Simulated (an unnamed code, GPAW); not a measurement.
# NiSO (model structure): what the settings do to the optical spectrum, part 2 of 2

Aim: to see which settings the spectrum of NiSO (model structure) depends on. The structure is a model built here, which may or may not match a known phase. The cell is first relaxed with the unnamed code.

GPAW 26.7.0; DFT, PBE, plane-wave PAW (GPAW data sets), scalar-relativistic, RPA, optical limit.

So far. Step 6 (Broadening, 0.5 eV): The static polarisability goes from 8.69 to 7.88 Å and the strongest peak goes from 2.56 to 2.76 eV.

## (8) Local-field cutoff, 15 eV

Local fields come from the short-wavelength part of the response; the cutoff sets how many plane waves describe it.

The input, df.py:

```python
from gpaw.response.df import DielectricFunction

df = DielectricFunction('full.gpw', frequencies={'type': 'nonlinear', 'domega0': 0.03, 'omega2': 8},
                        ecut=15,
                        eta=0.1,
                        nbands=44,
                        truncation='2D',
                        txt='df.txt')
for direction in ['z']:
    df.get_polarizability(xc='RPA', direction=direction, filename=f'df_{direction}.csv')
```

On the command line:

```bash
OMP_NUM_THREADS=1 python df.py
```

Numbers of over 12 decimals in the logs are rounded to 6 here.

Output:

```text
Using integrator: PointIntegrator
NonLinearFrequencyDescriptor(from 0.000 to 90.926 eV, 532 points)
Nonperiodic BCs:  [False False  True]
Using integrator: PointIntegrator
NonLinearFrequencyDescriptor(from 0.000 to 90.926 eV, 532 points)
Nonperiodic BCs:  [False False  True]

Calculating chi0 body with:
    Ground state adapter containing:
    Number of spins: 2
    Number of kpoints: 576
    Number of irreducible kpoints: 61
    Number of completely occupied states: 14
    Number of partially occupied states: 14

    Linear response parametrization:
    q_c: [0.0, 0.0, 0.0]
[...]
Calculating chi0 optical extensions with:
    Ground state adapter containing:
    Number of spins: 2
    Number of kpoints: 576
    Number of irreducible kpoints: 61
    Number of completely occupied states: 14
    Number of partially occupied states: 14

    Linear response parametrization:
    Number of frequency points: 532
    Planewave cutoff: 15.0
    Number of bands: 44
    Number of planewaves: 11
    Broadening (eta): 0.1
Integrating chi0 head and wings.

Symmetries of q_c:
    Direct symmetries (Uq -> q): 6
    Indirect symmetries (TUq -> q): 6
In total 12 allowed symmetries.

61 groups of equivalent kpoints. 89.409722% reduction.

Integral kind: spectral function wings
```

The local-field cutoff is low, so local fields may not be converged.

The Im polarisability per area has structure finer than the step of the table below, so its rows give means over 1 eV, whole bins alone (the curve runs from 0 to 20.6 eV). Peaks (eV: height): base run 1.2: 0.152, 8.2: 0.198, 15.1: 0.179; local-field cutoff, 15 eV 1.2: 0.208, 8.1: 0.191, 15.1: 0.165.

The runs together. Table of Im polarisability per area by photon energy; means over each step:

| photon energy (eV) | base run (Å) | local-field cutoff, 15 eV (Å) |
| --- | --- | --- |
| 1 | 0.0710 | 0.0954 |
| 2 | 0.0661 | 0.0713 |
| 3 | 0.0314 | 0.0407 |
| 4 | 0.0252 | 0.0338 |
| 5 | 0.0327 | 0.0436 |
| 6 | 0.0246 | 0.0343 |
| 7 | 0.0537 | 0.0845 |
| 8 | 0.143 | 0.140 |
| 9 | 0.174 | 0.152 |
| 10 | 0.0955 | 0.0815 |
| 11 | 0.0921 | 0.0831 |
| 12 | 0.149 | 0.134 |
| 13 | 0.133 | 0.120 |
| 14 | 0.154 | 0.135 |
| 15 | 0.167 | 0.151 |
| 16 | 0.149 | 0.136 |
| 17 | 0.154 | 0.145 |
| 18 | 0.182 | 0.196 |
| 19 | 0.240 | 0.266 |
| 20 | 0.317 | 0.337 |

## (9) Scissors of 0.5 eV

A scissors shift moves all empty bands up rigidly, as a cheap stand-in for the quasiparticle correction.

The input, df.py:

```python
from gpaw.response.df import DielectricFunction

df = DielectricFunction('full.gpw', frequencies={'type': 'nonlinear', 'domega0': 0.03, 'omega2': 8},
                        ecut=50,
                        eta=0.1,
                        nbands=44,
                        truncation='2D',
                        eshift=0.5,
                        txt='df.txt')
for direction in ['x']:
    df.get_polarizability(xc='RPA', direction=direction, filename=f'df_{direction}.csv')
```

On the command line:

```bash
OMP_NUM_THREADS=1 python df.py
```

Output:

```text
Using integrator: PointIntegrator
NonLinearFrequencyDescriptor(from 0.000 to 90.926 eV, 532 points)
Nonperiodic BCs:  [False False  True]
Using integrator: PointIntegrator
NonLinearFrequencyDescriptor(from 0.000 to 90.926 eV, 532 points)
Nonperiodic BCs:  [False False  True]

Calculating chi0 body with:
    Ground state adapter containing:
    Number of spins: 2
    Number of kpoints: 576
    Number of irreducible kpoints: 61
    Number of completely occupied states: 14
    Number of partially occupied states: 14

    Linear response parametrization:
    q_c: [0.0, 0.0, 0.0]
[...]
Calculating chi0 optical extensions with:
    Ground state adapter containing:
    Number of spins: 2
    Number of kpoints: 576
    Number of irreducible kpoints: 61
    Number of completely occupied states: 14
    Number of partially occupied states: 14

    Linear response parametrization:
    Number of frequency points: 532
    Planewave cutoff: 50.0
    Number of bands: 44
    Number of planewaves: 111
    Broadening (eta): 0.1
Integrating chi0 head and wings.

Symmetries of q_c:
    Direct symmetries (Uq -> q): 6
    Indirect symmetries (TUq -> q): 6
In total 12 allowed symmetries.

61 groups of equivalent kpoints. 89.409722% reduction.

Integral kind: spectral function wings
```

Read-outs, printed or worked out from the files:

| Quantity | Value |
| --- | --- |
| static polarisability along x | 6.785 Å |
| strongest absorbance peak | 3.055 eV |
| peak absorbance | 11.63 % |

The absorbance of the free sheet has structure finer than the step of the table below, so its rows give means over 0.5 eV, whole bins alone (the curve runs from 0 to 20.6 eV). Peaks (eV: height): base run 1.14: 7.99, 2.55: 9.87, 4.56: 5.65, 5.08: 6.57, 9.82: 7.73, 11.87: 7.40; scissors of 0.5 eV 1.66: 11.1, 3.06: 11.6, 5.03: 6.29, 5.56: 7.12, 10.31: 8.08, 12.34: 7.75.

The runs together. Table of absorbance of the free sheet by photon energy; means over each step:

| photon energy (eV) | base run (%) | scissors of 0.5 eV (%) |
| --- | --- | --- |
| 0.5 | 0.270 | 0.0647 |
| 1.0 | 5.13 | 0.552 |
| 1.5 | 7.04 | 7.39 |
| 2.0 | 7.82 | 9.24 |
| 2.5 | 9.13 | 9.65 |
| 3.0 | 8.48 | 10.8 |
| 3.5 | 7.38 | 9.82 |
| 4.0 | 6.18 | 8.41 |
| 4.5 | 4.69 | 6.95 |
| 5.0 | 5.11 | 5.21 |
| 5.5 | 5.22 | 5.63 |
| 6.0 | 4.37 | 5.71 |
| 6.5 | 2.64 | 4.74 |
| 7.0 | 2.03 | 2.85 |
| 7.5 | 2.99 | 2.18 |
| 8.0 | 3.45 | 3.20 |
| 8.5 | 3.84 | 3.67 |
| 9.0 | 6.08 | 4.07 |
| 9.5 | 6.77 | 6.41 |
| 10.0 | 6.80 | 7.11 |
| 10.5 | 5.96 | 7.12 |
| 11.0 | 6.10 | 6.24 |
| 11.5 | 6.73 | 6.37 |
| 12.0 | 7.18 | 7.01 |
| 12.5 | 6.33 | 7.47 |
| 13.0 | 6.02 | 6.57 |
| 13.5 | 6.24 | 6.25 |
| 14.0 | 6.64 | 6.47 |
| 14.5 | 6.14 | 6.87 |
| 15.0 | 5.81 | 6.35 |
| 15.5 | 5.50 | 6.01 |
| 16.0 | 5.15 | 5.68 |
| 16.5 | 4.79 | 5.32 |
| 17.0 | 5.12 | 4.95 |
| 17.5 | 5.14 | 5.27 |
| 18.0 | 4.55 | 5.31 |
| 18.5 | 4.08 | 4.69 |
| 19.0 | 3.93 | 4.20 |
| 19.5 | 4.05 | 4.04 |
| 20.0 | 4.42 | 4.17 |

The static polarisability goes from 8.69 to 6.79 Å and the strongest peak goes from 2.56 to 3.05 eV.

## (10) The ladder

Missteps, static runs and runs along another axis are left out of this table.

The runs compared:

| no. | run | static polarisability along x (Å) | strongest absorbance peak (eV) |
| --- | --- | --- | --- |
| 1 | dielectric function, RPA | 8.694 | 2.563 |
| 2 | broadening, 0.5 eV | 7.884 | 2.755 |
| 3 | fewer bands | 8.594 | 2.565 |
| 4 | scissors of 0.5 eV | 6.785 | 3.055 |

## (11) Results

```yaml
static_polarisability_along_x: 8.69 Å
strongest_absorbance_peak: 2.56 eV
peak_absorbance: 9.88 %
```

What this shows: The static polarisability moves most in “scissors of 0.5 eV” (-22 %), “broadening, 0.5 eV” (-9 %) and “fewer bands” (-1 %). In the base run the highest peak of the absorbance is 9.9 % of normally incident light, at 2.56 eV (E ∥ x, up to 21 eV). Across the runs of step 10 the static polarisability along x runs from 6.79 Å (scissors of 0.5 eV) to 8.69 Å (dielectric function, RPA). Excitons and phonon-assisted transitions are missing; PBE gaps are as a rule too small, which pulls the onset down and the polarisability up. The magnetic state comes from one start and need not be the lowest. The sum runs over mesh points, so small or evenly spaced maxima can still be ripples of the mesh. The curves end at 21 eV, about where the summed bands run out. GPAW gives the polarisability directly, with the Coulomb interaction cut off across the sheet. In this version of GPAW the matrix elements of the optical limit are incomplete, which can lower ε − 1 by up to a tenth where first-row anions or d states rule, and shift it by more in d metals.

[Machine, clock and banner lines and Python warnings are left out of the logs.]

[Logs are printed without paths, hosts, clocks, repeated set-up lines and the standing remarks that a program may print on its own settings, such as how far it seeks lower states.]

[Hosts, paths, dates, database ids (printed as entryN), source tags and the programs' standing remarks are cut or masked in the printed files.]
